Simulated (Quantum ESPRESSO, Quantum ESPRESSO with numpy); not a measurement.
# MgO2: |S| of electrons against n = N_ionised, fitted and tested on a withheld row

System: MgO2, 1 Mg and 2 O in the cell, space group R-3m. Cell as run: a = 3.911, b = 3.911, c = 3.911 Å, angles 47.8, 47.8, 47.8°, 3 atoms. From the study “MgO2: polar coupling, polarons and model mobilities”.

Method: DFT PBEsol, scalar-relativistic, plane waves, PseudoDojo stringent norm-conserving pseudopotentials (Quantum ESPRESSO 7.5). Settings shared by all rows: cutoff 92 Ry, fixed occupations. The relaxation-time mobilities include in-scattering, computed again from the inputs after a first pass without it. The continuum model cannot tell whether a carrier traps itself on a few atoms, as holes do in many halides and oxides. Two models stand side by side: the polaron model dresses the carrier and counts polar modes alone, while the relaxation-time model keeps the bare mass and adds acoustic and impurity scattering, so their mobilities need not agree. Hellwarth's formula also reads low where kT is well under the phonon energy, by about 3kT/2ħω. These are closed-form models on parabolic, isotropic bands, good for trends.

Parabolic valleys; elastic rates added, polar scattering with in-scattering (Rode's ladder).

Computed values, one withheld:

| n = N_ionised (cm⁻³) | \|S\| of electrons (μV/K) |
| --- | --- |
| 1.000e15 | 1019 |
| 1.000e16 | 821 |
| 1.000e17 | ? |
| 1.000e18 | 440 |
| 1.000e19 | 251 |
| 1.000e20 | 97 |

What |S| of electrons should the row at n = N_ionised = 1.000e17 cm⁻³ hold? Fit a suitable law to the other rows.

**Law.** For a non-degenerate semiconductor the Seebeck coefficient moves by (k/e) ln 10 = 198 μV/K for each decade of carriers, a straight line in log10 n. Only rows with |S| over 200 μV/K (a picked bound, near the onset of degeneracy) and past any maximum of |S| are used. In symbols, S = c0 + c1 log10 n, with |S| of electrons in μV/K.

**Fit.** Least squares on 4 rows: the means are 17 for log10 n and 632.75 for the value; the sums about the means are Sxx = 10 and Sxy = -1917. So c1 = Sxy/Sxx = -191.7 and c0 = 632.75 − c1 × 17 = 3891.65.

| n = N_ionised (cm⁻³) | log10 n | computed | fit | computed − fit |
| --- | --- | --- | --- | --- |
| 1.000e15 | 15 | 1019 | 1016.2 | 2.8 |
| 1.000e16 | 16 | 821 | 824.5 | -3.5 |
| 1.000e18 | 18 | 440 | 441.1 | -1.1 |
| 1.000e19 | 19 | 251 | 249.4 | 1.6 |

The slope is -192 μV/K a decade, 97 % of the non-degenerate 198.

**Prediction.** At n = N_ionised = 1.000e17 cm⁻³, log10 n = 17, so the law predicts 632.8 μV/K. The computed value is 627 μV/K, 5.8 below the prediction (0.9 % of it). The row lies between fitted rows, so this is an interpolation. The miss is 2.4 times the rms residual of the fit, 2.4.

Measured cost of this study's runs, whether or not they are used above (PBEsol, MgO2, 3 atoms, cutoff 92 Ry), on shared hosts:

| program | run | k-mesh | dense mesh | hardware | runs | wall time |
| --- | --- | --- | --- | --- | --- | --- |
| Quantum ESPRESSO's pw.x | SCF | 6×6×6 | – | 4 MPI ranks of Arm Neoverse V2 | 1 | 5.8 s |
| Quantum ESPRESSO's pw.x | cell relaxation | 9×9×9 | – | 4 MPI ranks of Arm Neoverse V2 | 1 | 1.9 min |
| Quantum ESPRESSO's pw.x | SCF | 9×9×9 | – | 4 MPI ranks of Arm Neoverse V2 | 1 | 16 s |
| Quantum ESPRESSO's pw.x | states at fixed density | 12×12×12 | 12×12×12 | 4 MPI ranks of Arm Neoverse V2 | 1 | 23 s |
| Quantum ESPRESSO's pw.x | bands at fixed density | – | – | 4 MPI ranks of Arm Neoverse V2 | 8 | 1.1 to 12 s each |
| Quantum ESPRESSO's pw.x | relaxation of atoms | 9×9×9 | – | 4 MPI ranks of Arm Neoverse V2 | 6 | 32 s to 2.8 min each |
| Quantum ESPRESSO's ph.x | phonons by linear response | 9×9×9 | – | 4 MPI ranks of Arm Neoverse V2 | 1 | 8.6 min |
| Quantum ESPRESSO's dynmat.x | zone-centre modes, IR and Raman | 9×9×9 | – | 1 thread of Arm Neoverse V2 | 3 | 0.45 s each |

Each time is that of one step. Some steps read the files of earlier runs, which need not all be listed here.

[Hosts, paths, dates, database ids (printed as entryN), source tags and the programs' standing remarks are cut or masked in the printed files.]
